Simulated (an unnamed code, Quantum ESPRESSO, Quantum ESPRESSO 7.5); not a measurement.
**Au: work function by face**

Wanted: work functions of Au face by face, under two functionals.

Main program and level: Quantum ESPRESSO 7.5; plane-wave DFT, PBE, GBRV ultrasoft pseudopotentials (geometry and cross-check by the unnamed code with PAW datasets; geometry under PBE).

Experimental background.

“Properties of real metallic surfaces: Effects of density functional semilocality and van der Waals nonlocality” (2017, arxiv:1702.08515) quotes from earlier work for Au (clean single-crystal faces): work function of (111) (clean (111) face, which reconstructs) 5.33 eV; work function of (100) (clean (100) face, which reconstructs) 5.22 eV.

“Anisotropic work function of elemental crystals” (2019, arxiv:1902.07811) quotes from earlier work for Au (clean single-crystal faces): work function of (110) (clean (110) face, which reconstructs) 5.16 eV.

### 1. The starting structure

The cell holds 5 atoms: 5 Au. Cell: a = 2.885 Å, b = 2.885 Å, c = 25.422 Å, α = 90.0°, β = 90.0°, γ = 60.0°. It derives from Au. Vacuum lies along c.

### 2. Geometry from the unnamed code of (111)

The geometry comes first, from a plane-wave PAW code, so that the later runs on this slab share one structure.

Contents of input.yaml:

```yaml
crystal:
  lattice:
    - [2.8849956672, 0.0, 0.0]
    - [1.4424978336, 2.4984795376, 0.0]
    - [0.0, 0.0, 25.4223563932]
  atoms:
    - { symbol: Au, position: [0.6666666667, 0.6666666667, 0.3146836539] }
    - { symbol: Au, position: [0.0, 0.0, 0.4073418269] }
    - { symbol: Au, position: [0.3333333333, 0.3333333333, 0.5] }
    - { symbol: Au, position: [0.6666666667, 0.6666666667, 0.5926581731] }
    - { symbol: Au, position: [0.0, 0.0, 0.6853163461] }
kpoints:
  mp_grid: { grid: [12, 12, 1] }
hamiltonian:
  xc: pbe
scf:
  occupations: { method: fermi_dirac, width: 0.1 }
  convergence: { dr2_threshold: 1.0e-08 }
efield:
  axis: 3
  dipole_correction: true
  ramp_position: 0.97
  ramp_width: 0.04
relax:
  f_tol: 0.01
  constraints: [{ sites: [2] }]
output:
  write_potential: true
  write_density: true
  volumetric_format: npy
```

Run with:

```console
> dft run input.yaml --threads 4 --pin off --max-ram 8192MiB --backend cpu --events-out ev --progress --plain --runs-dir out
```

Numbers of over 12 decimals in the logs are rounded to 6 here.

Output:

```text
Engine: dft, x86_64-unknown-linux-gnu
Pseudopotentials: kind: paw
Pseudopotential: Au, paw, valence charge 19, recommended cutoff 420 eV (normal), Au.paw
Functional definition: PBE
  parameter kappa = 0.804
  parameter beta = 0.066725
  exchange = pbe_x(kappa = kappa, mu = beta*pi^2/3)
  correlation = pbe_c(beta = beta)
Crystal: 5 atoms, lattice volume = 183.247 Å³
Basis set: ecut = 420 eV, 3577 PW (Γ), exchange–correlation on 40×40×360 points (8 copies of the dense FFT grid, shifted against one another)
Bands: 57, of which v1, the nominal top of the filled ones, is band 48 counted from 1 (47 counted from 0)
Symmetry: 6 space group operations
k-points: 19 of 144 (time reversal used)
Non-local potential: Au, projectors of the file, l = 0: 3, l = 1: 2, l = 2: 2, l = 3: 1
PAW form: soft (Blöchl's): semilocal exchange-correlation on the pseudo side does not see the compensation charge
PAW one-centre angular grid: Au, 590 points (default); XC on 64 Gauss nodes
Initial density: superposition of atomic densities (neutral atoms: chi_scale 0, normalization atom), corrected by the library's trained network
Initial wavefunctions: pseudopotential atomic-orbital guess
Functional: x = pbe(κ = 0.804, μ = 0.219515), c = pbe(β = 0.066725)
SCF iter   1: F=—  HF=-65745.974523 eV  |F-HF|=—  |Δ(HF+E_count)|=         —  Δρ=3.56e-3  dr2=5.27e-1  ethr=1.77e-3  p=0.000 e·Å  D=7.89e-5 V/Å  ΔV_dip=-0.00 eV  dr2_dipole=3.68e-6  V_vac-E_F(+/−)=4.68/4.69 eV  ⟨swp⟩=8.4  Hψ=4542  notcnv=0  defer=18
efield: sawtooth ramp at fractional position 0.9700 (set: `efield.ramp_position`, or a place that a band, a saddle search or an elastic batch's reference lends), width 0.0400; the density the first Hamiltonian is built on has a dipole p = 0.000 e·Å; the dipole correction subtracts the counter field D = 7.89e-5 V/Å, which shifts the + side's vacuum level by -0.00 eV against the − side's; the planar-averaged density in the ramp window peaks in size at 9.1e-6 e/Å³
preconditioner: auto → LDOS  [metal: Δε(μ)=0.031 eV  Ē_g=9.196 eV  σ=0.100 eV  W_gap=0.08  n_scr=18 (ndim 8)  ℏωp=20.3 eV  f_vac=0.499  D(μ)=1.98/eV (n_scr^D=10)  β→1.0]
SCF iter   2: F=—  HF=-65745.956156 eV  |F-HF|=—  |Δ(HF+E_count)|=   1.84e-2  Δρ=2.46e-3  dr2=2.53e-2  ethr=5.54e-4  p=0.000 e·Å  D=3.61e-5 V/Å  ΔV_dip=-0.00 eV  dr2_dipole=6.20e-7  V_vac-E_F(+/−)=5.23/5.23 eV  ⟨swp⟩=2.2  Hψ=1402  notcnv=0  defer=41
SCF iter   3: F=—  HF=-65745.952846 eV  |F-HF|=—  |Δ(HF+E_count)|=   3.31e-3  Δρ=8.36e-4  dr2=3.40e-3  ethr=2.67e-5  p=-0.000 e·Å  D=-2.80e-5 V/Å  ΔV_dip=0.00 eV  dr2_dipole=5.09e-7  V_vac-E_F(+/−)=5.13/5.13 eV  ⟨swp⟩=2.5  Hψ=1892  notcnv=0  defer=41
SCF iter   4: F=—  HF=-65745.952357 eV  |F-HF|=—  |Δ(HF+E_count)|=   4.90e-4  Δρ=2.86e-4  dr2=4.85e-4  ethr=3.58e-6  p=0.000 e·Å  D=1.52e-5 V/Å  ΔV_dip=-0.00 eV  dr2_dipole=7.36e-9  V_vac-E_F(+/−)=5.17/5.17 eV  ⟨swp⟩=2.2  Hψ=1619  notcnv=0  defer=41
SCF iter   5: F=—  HF=-65745.952297 eV  |F-HF|=—  |Δ(HF+E_count)|=   6.01e-5  Δρ=8.05e-5  dr2=2.05e-5  ethr=5.10e-7  p=0.000 e·Å  D=1.69e-6 V/Å  ΔV_dip=-0.00 eV  dr2_dipole=1.43e-9  V_vac-E_F(+/−)=5.18/5.18 eV  ⟨swp⟩=2.3  Hψ=1640  notcnv=0  defer=41
SCF iter   6: F=—  HF=-65745.952301 eV  |F-HF|=—  |Δ(HF+E_count)|=   4.63e-6  Δρ=1.90e-5  dr2=1.35e-6  ethr=2.15e-8  p=0.000 e·Å  D=2.24e-6 V/Å  ΔV_dip=-0.00 eV  dr2_dipole=7.27e-12  V_vac-E_F(+/−)=5.18/5.18 eV  ⟨swp⟩=2.8  Hψ=2042  notcnv=0  defer=41
SCF iter   7: F=—  HF=-65745.952388 eV  |F-HF|=—  |Δ(HF+E_count)|=   8.72e-5  Δρ=5.40e-6  dr2=4.81e-8  ethr=1.42e-9  p=0.000 e·Å  D=1.65e-6 V/Å  ΔV_dip=-0.00 eV  dr2_dipole=6.97e-12  V_vac-E_F(+/−)=5.18/5.18 eV  ⟨swp⟩=2.3  Hψ=1587  notcnv=0  defer=39
SCF iter   8: F=-65745.952388 eV  HF=-65745.952388 eV  |F-HF|=1.18e-8  |Δ(HF+E_count)|=   5.31e-8  Δρ=1.68e-6  dr2=6.77e-9  ethr=1.05e-11  p=0.000 e·Å  D=8.62e-7 V/Å  ΔV_dip=-0.00 eV  dr2_dipole=2.61e-13  V_vac-E_F(+/−)=5.18/5.18 eV  ⟨swp⟩=10.3  Hψ=7717  notcnv=0
SCF 1 converged in 8 iterations: F = -65745.952388 eV  dr2 = 6.77e-9
  greatest PAW one-centre occupation: 1.000 electrons in one spin orbital (limit 2), on the Au atom at site 2 (counted from 0), in its partial waves of l = 0
relax step   1: F+E_penalty+E_count = -65745.95238841 eV  Δ(F+E_penalty+E_count) = +0.000e0 eV  max|allowed force component| = 5.053e-1 eV/Å  Δτ_max = 0.0000 Å  (8 SCF iters, accepted)
Initial density: handed on by an earlier stage of this run
Initial wavefunctions: those handed on with the density
iter 1 solved again at ethr=9.93e-5 eV; its pass at ethr=3.10e-3 eV (dr2=9.44e-2 eV) is discarded
SCF iter   1: F=—  HF=-65746.074732 eV  |F-HF|=—  |Δ(HF+E_count)|=         —  Δρ=7.50e-3  dr2=9.91e-2  ethr=9.93e-5  p=-0.000 e·Å  D=-7.29e-6 V/Å  ΔV_dip=0.00 eV  dr2_dipole=1.68e-8  V_vac-E_F(+/−)=5.23/5.23 eV  ⟨swp⟩=1.8  Hψ=4619  notcnv=0  defer=35
efield: sawtooth ramp at fractional position 0.9700 (set: `efield.ramp_position`, or a place that a band, a saddle search or an elastic batch's reference lends), width 0.0400; the density the first Hamiltonian is built on has a dipole p = -0.000 e·Å; the dipole correction subtracts the counter field D = -7.29e-6 V/Å, which shifts the + side's vacuum level by +0.00 eV against the − side's; the planar-averaged density in the ramp window peaks in size at 9.7e-6 e/Å³
preconditioner: auto → LDOS  [metal: Δε(μ)=0.012 eV  Ē_g=9.094 eV  σ=0.100 eV  W_gap=0.03  n_scr=18 (ndim 8)  ℏωp=20.3 eV  f_vac=0.485  D(μ)=1.83/eV (n_scr^D=10)  β→1.0]
SCF iter   2: F=—  HF=-65746.090822 eV  |F-HF|=—  |Δ(HF+E_count)|=   1.61e-2  Δρ=5.85e-3  dr2=2.45e-1  ethr=9.93e-5  p=-0.000 e·Å  D=-3.07e-5 V/Å  ΔV_dip=0.00 eV  dr2_dipole=7.31e-10  V_vac-E_F(+/−)=5.09/5.09 eV  ⟨swp⟩=2.5  Hψ=1857  notcnv=0  defer=35  recentre
SCF iter   3: F=—  HF=-65746.048397 eV  |F-HF|=—  |Δ(HF+E_count)|=   4.24e-2  Δρ=1.81e-3  dr2=8.23e-3  ethr=9.93e-5  p=0.000 e·Å  D=1.88e-5 V/Å  ΔV_dip=-0.00 eV  dr2_dipole=1.73e-8  V_vac-E_F(+/−)=5.27/5.27 eV  ⟨swp⟩=2.1  Hψ=1804  notcnv=0  defer=35
SCF iter   4: F=—  HF=-65746.047436 eV  |F-HF|=—  |Δ(HF+E_count)|=   9.61e-4  Δρ=5.87e-4  dr2=1.54e-3  ethr=8.66e-6  p=-0.000 e·Å  D=-2.58e-5 V/Å  ΔV_dip=0.00 eV  dr2_dipole=1.65e-8  V_vac-E_F(+/−)=5.29/5.28 eV  ⟨swp⟩=2.7  Hψ=1705  notcnv=0  defer=35
SCF iter   5: F=—  HF=-65746.047076 eV  |F-HF|=—  |Δ(HF+E_count)|=   3.60e-4  Δρ=7.47e-5  dr2=2.13e-5  ethr=1.63e-6  p=0.000 e·Å  D=4.25e-6 V/Å  ΔV_dip=-0.00 eV  dr2_dipole=7.84e-9  V_vac-E_F(+/−)=5.30/5.30 eV  ⟨swp⟩=2.2  Hψ=1618  notcnv=0  defer=35
[...]
SCF iter   2: F=—  HF=-65746.066714 eV  |F-HF|=—  |Δ(HF+E_count)|=   2.36e-3  Δρ=2.81e-3  dr2=4.56e-2  ethr=3.10e-5  p=0.000 e·Å  D=5.07e-5 V/Å  ΔV_dip=-0.00 eV  dr2_dipole=4.39e-6  V_vac-E_F(+/−)=5.21/5.21 eV  ⟨swp⟩=2.3  Hψ=2113  notcnv=0  defer=36
SCF iter   3: F=—  HF=-65746.058789 eV  |F-HF|=—  |Δ(HF+E_count)|=   7.93e-3  Δρ=4.77e-4  dr2=3.71e-4  ethr=3.10e-5  p=0.000 e·Å  D=5.33e-5 V/Å  ΔV_dip=-0.00 eV  dr2_dipole=1.20e-6  V_vac-E_F(+/−)=5.30/5.30 eV  ⟨swp⟩=2.0  Hψ=1630  notcnv=0  defer=36
SCF iter   4: F=—  HF=-65746.058713 eV  |F-HF|=—  |Δ(HF+E_count)|=   7.61e-5  Δρ=2.04e-4  dr2=1.76e-4  ethr=3.90e-7  p=-0.000 e·Å  D=-1.30e-6 V/Å  ΔV_dip=0.00 eV  dr2_dipole=7.80e-8  V_vac-E_F(+/−)=5.29/5.29 eV  ⟨swp⟩=3.1  Hψ=2171  notcnv=0  defer=36
SCF iter   5: F=—  HF=-65746.058682 eV  |F-HF|=—  |Δ(HF+E_count)|=   3.11e-5  Δρ=1.07e-4  dr2=3.36e-5  ethr=1.85e-7  p=0.000 e·Å  D=5.72e-6 V/Å  ΔV_dip=-0.00 eV  dr2_dipole=2.03e-8  V_vac-E_F(+/−)=5.30/5.30 eV  ⟨swp⟩=2.2  Hψ=1438  notcnv=0  defer=36
SCF iter   6: F=—  HF=-65746.058674 eV  |F-HF|=—  |Δ(HF+E_count)|=   8.05e-6  Δρ=2.36e-5  dr2=2.74e-6  ethr=3.54e-8  p=0.000 e·Å  D=2.18e-6 V/Å  ΔV_dip=-0.00 eV  dr2_dipole=3.45e-9  V_vac-E_F(+/−)=5.30/5.30 eV  ⟨swp⟩=2.1  Hψ=1470  notcnv=0  defer=36
SCF iter   7: F=—  HF=-65746.058767 eV  |F-HF|=—  |Δ(HF+E_count)|=   9.29e-5  Δρ=4.92e-6  dr2=4.22e-8  ethr=2.88e-9  p=0.000 e·Å  D=1.71e-6 V/Å  ΔV_dip=-0.00 eV  dr2_dipole=2.57e-10  V_vac-E_F(+/−)=5.30/5.30 eV  ⟨swp⟩=2.2  Hψ=1663  notcnv=0  defer=36
SCF iter   8: F=-65746.058767 eV  HF=-65746.058767 eV  |F-HF|=7.96e-9  |Δ(HF+E_count)|=   3.91e-8  Δρ=1.83e-6  dr2=5.67e-9  ethr=1.05e-11  p=0.000 e·Å  D=7.57e-7 V/Å  ΔV_dip=-0.00 eV  dr2_dipole=1.40e-12  V_vac-E_F(+/−)=5.30/5.30 eV  ⟨swp⟩=10.4  Hψ=7759  notcnv=0
SCF 3 converged in 8 iterations: F = -65746.058767 eV  dr2 = 5.67e-9
relax step   3: F+E_penalty+E_count = -65746.05876664 eV  Δ(F+E_penalty+E_count) = -1.157e-2 eV  max|allowed force component| = 2.616e-2 eV/Å  Δτ_max = 0.0658 Å  (8 SCF iters, accepted)
SCF iter   1: F=—  HF=-65746.058825 eV  |F-HF|=—  |Δ(HF+E_count)|=         —  Δρ=1.76e-4  dr2=1.63e-4  ethr=7.89e-7  p=0.000 e·Å  D=4.21e-7 V/Å  ΔV_dip=-0.00 eV  dr2_dipole=8.19e-12  V_vac-E_F(+/−)=5.30/5.30 eV  ⟨swp⟩=2.9  Hψ=2280  notcnv=0  defer=36
efield: sawtooth ramp at fractional position 0.9700 (set: `efield.ramp_position`, or a place that a band, a saddle search or an elastic batch's reference lends), width 0.0400; the density the first Hamiltonian is built on has a dipole p = 0.000 e·Å; the dipole correction subtracts the counter field D = 4.21e-7 V/Å, which shifts the + side's vacuum level by -0.00 eV against the − side's; the planar-averaged density in the ramp window peaks in size at 2.0e-6 e/Å³
preconditioner: auto → LDOS  [metal: Δε(μ)=0.044 eV  Ē_g=9.009 eV  σ=0.100 eV  W_gap=0.11  n_scr=18 (ndim 8)  ℏωp=20.3 eV  f_vac=0.479  D(μ)=1.81/eV (n_scr^D=10)  β→1.0]
SCF iter   2: F=—  HF=-65746.058829 eV  |F-HF|=—  |Δ(HF+E_count)|=   4.84e-6  Δρ=1.20e-4  dr2=8.91e-5  ethr=1.72e-7  p=-0.000 e·Å  D=-2.55e-6 V/Å  ΔV_dip=0.00 eV  dr2_dipole=1.87e-8  V_vac-E_F(+/−)=5.31/5.31 eV  ⟨swp⟩=2.0  Hψ=1806  notcnv=0  defer=36
SCF iter   3: F=—  HF=-65746.058811 eV  |F-HF|=—  |Δ(HF+E_count)|=   1.86e-5  Δρ=3.00e-5  dr2=4.25e-6  ethr=9.38e-8  p=-0.000 e·Å  D=-1.46e-6 V/Å  ΔV_dip=0.00 eV  dr2_dipole=2.83e-9  V_vac-E_F(+/−)=5.31/5.30 eV  ⟨swp⟩=2.0  Hψ=1574  notcnv=0  defer=36
SCF iter   4: F=—  HF=-65746.058892 eV  |F-HF|=—  |Δ(HF+E_count)|=   8.10e-5  Δρ=7.96e-6  dr2=2.64e-7  ethr=4.48e-9  p=-0.000 e·Å  D=-3.47e-7 V/Å  ΔV_dip=0.00 eV  dr2_dipole=7.58e-10  V_vac-E_F(+/−)=5.30/5.30 eV  ⟨swp⟩=3.0  Hψ=1894  notcnv=0  defer=36
SCF iter   5: F=—  HF=-65746.058892 eV  |F-HF|=—  |Δ(HF+E_count)|=   2.98e-8  Δρ=2.36e-6  dr2=2.19e-8  ethr=2.78e-10  p=0.000 e·Å  D=1.99e-7 V/Å  ΔV_dip=-0.00 eV  dr2_dipole=1.42e-10  V_vac-E_F(+/−)=5.30/5.30 eV  ⟨swp⟩=2.1  Hψ=1476  notcnv=0  defer=36
SCF iter   6: F=-65746.058892 eV  HF=-65746.058892 eV  |F-HF|=8.24e-9  |Δ(HF+E_count)|=   2.08e-8  Δρ=9.11e-7  dr2=2.73e-9  ethr=1.05e-11  p=0.000 e·Å  D=4.57e-7 V/Å  ΔV_dip=-0.00 eV  dr2_dipole=6.94e-12  V_vac-E_F(+/−)=5.30/5.30 eV  ⟨swp⟩=9.6  Hψ=7210  notcnv=0
SCF 4 converged in 6 iterations: F = -65746.058892 eV  dr2 = 2.73e-9
relax step   4: F+E_penalty+E_count = -65746.05889193 eV  Δ(F+E_penalty+E_count) = -1.253e-4 eV  max|allowed force component| = 1.233e-3 eV/Å  Δτ_max = 0.0047 Å  (6 SCF iters, accepted)
NSCF: frozen V_eff on 19 k-points
the band table was solved once a step of the walk had ended and its energy, with any forces and stress, was formed, with the checks that follow a solve (5553 applications of the Hamiltonian). They found nothing against the state; the energy, forces and stress were not computed again (output.eigenvalues in the input reference)
WARN: The output density's exchange-correlation potential varies sharply where the density is thin. Do not read a vacuum level from v_tot or v_xc, or from such a field of the output density. On a cell that repeats whose density bears no net charge and no dipole along the vacuum's axis use v_es (v_loc + v_h of the components); under efield.dipole_correction with no amplitude use v_es + v_field, which holds any externa [...]
SCF converged after 6 iterations
Free energy (F): -65746.058892 eV
Harris-Foulkes:  -65746.058892 eV  (|F-HF|=8.24e-9)
Internal energy: -65746.003319 eV  (E = F + TS)
E sigma→0 (E₀):  -65746.031105 eV
Entropy (-TS):   -0.055573 eV (-11.115 meV/atom)
Fermi energy:    6.680046 eV
Dipole field:    D = 0.000004 V/Å  (p = 0.000004 e·Å, saw-weighted, corrected)
Work function:   Φ+ = 5.3046 eV   Φ− = 5.3047 eV
Levels:          The Fermi level and band energies are counted from a zero that moves with the ramp; work functions are not
--- Per-component energies (eV) ---
  E_band       = -2323.629091
  E_kinetic    = 3019.964490
  E_local      = -138278.277730  (includes V_loc(G=0)·N_el)
  E_nonlocal   = 371.752454
  E_hartree    = 67871.852858
  E_xc         = -1137.086063
  E_vxc        = -1371.966744  (∫ρ·V_xc dr)
  E_paw        = -48534.016128  (= ΣΔE_a)
  E_vpaw       = -1808.820047  (= ΣTr[D̂ρ^β])
  E_aug_tail   = 0.007156  (compensation charges beyond the density's cutoff)
  E_efield     = 0.000000  (sawtooth field / dipole correction)
  E_vefield    = -0.000100  (∫n·V_field dr)
  E_ewald      = 50939.799644
  E_smearing   = -0.055573  (= −TS)
  E_closure    = -0.000000  (closes the sum)
  Σ components = -65746.058892   (vs F -65746.058892, Δ=0.00e0)
--- Forces (eV/Å), atoms counted from 1 ---
  atom   1  Au    -0.00000000     0.00000000    -0.00079904
  atom   2  Au     0.00000000     0.00000000     0.00122858
  atom   3  Au    -0.00000000     0.00000000     0.00000118
  atom   4  Au     0.00000000     0.00000000    -0.00123275
  atom   5  Au    -0.00000000    -0.00000000     0.00080199
  max |Σ_I F_I| component: 3.70e-8 eV/Å
--- Band table (eV; the first three rows and the last of 19) ---
  k-point 0: bands = [... 44 lower, 4.2458, 4.5964, 4.5964, 4.7138, 4.7138, 5.7043, 6.6552, 10.6350, ... 5 higher]
  k-point 1: bands = [... 44 lower, 4.2448, 4.3292, 4.5876, 4.7149, 4.7268, 6.1123, 7.2591, 10.7426, ... 5 higher]
  k-point 2: bands = [... 44 lower, 4.2014, 4.3071, 4.5613, 4.7167, 5.2467, 6.7906, 8.4862, 11.1018, ... 5 higher]
  k-point 18: bands = [... 44 lower, 4.5744, 9.6313, 9.6313, 9.6421, 10.2092, 10.2092, 11.4112, 11.8320, ... 5 higher]
--- Relaxed structure (4 steps of the walk, 4 accepted, 0 SCFs on fresh bases) ---
  F+E_penalty+E_count = -65746.05889193 eV   max|allowed force component| = 1.233e-3 eV/Å
  atoms:
    - { symbol: Au, position: [0.666667, 0.666667, 0.304298] }
    - { symbol: Au, position: [7.695333829203107e-19, -1.5390667658406215e-18, 0.403255] }
    - { symbol: Au, position: [0.333333, 0.333333, 0.5] }
    - { symbol: Au, position: [0.666667, 0.666667, 0.596745] }
    - { symbol: Au, position: [-1.9554425267583257e-18, 3.91088505351665e-18, 0.695702] }
```

Wall time 9.5 s (4 threads of Intel Xeon 6975P-C (Granite Rapids), shared host); peak memory 0.67 GiB.

Step by step:

```
step  energy less that of the first step (eV)  largest force component (eV/Å)
   1                                   0.0000                          0.5053
   2                                  -0.0948                          0.1990
   3                                  -0.1064                          0.0262
   4                                  -0.1065                          0.0012
```

Forces are held to the 6 operations that the run works with; a distortion that breaks them can't arise in this run.

The atoms that moved most (Å):

```
atom     dx     dy      dz  length
 Au1  0.000  0.000  -0.264   0.264
 Au5  0.000  0.000   0.264   0.264
 Au4  0.000  0.000   0.104   0.104
 Au2  0.000  0.000  -0.104   0.104
```

The relaxation lowers the energy by 21 meV an atom. Held were the atoms numbered 3; the forces quoted are those on the free ones.

Numbers from this step:

- free energy: -65746.0589 eV
- energy at zero smearing: -65746.0311 eV
- smearing term TS: 0.05557 eV
- Fermi energy: 6.680 eV
- symmetry operations: 6
- work function of the upper face: 5.305 eV
- work function of the lower face: 5.305 eV
- dipole along the normal: 4.21e-6 e·Å

[end of part 1 of 6]

[Logs are printed without paths, hosts, clocks, repeated set-up lines and the standing remarks that a program may print on its own settings, such as how far it seeks lower states.]

[Hosts, paths, dates, database ids (printed as entryN), source tags and the programs' standing remarks are cut or masked in the printed files.]

[Maps of the electrostatic potential energy from the unnamed code leave out the sawtooth potential of an applied field or a dipole correction, so their vacuum need not be flat; planar profiles and work functions include it.]
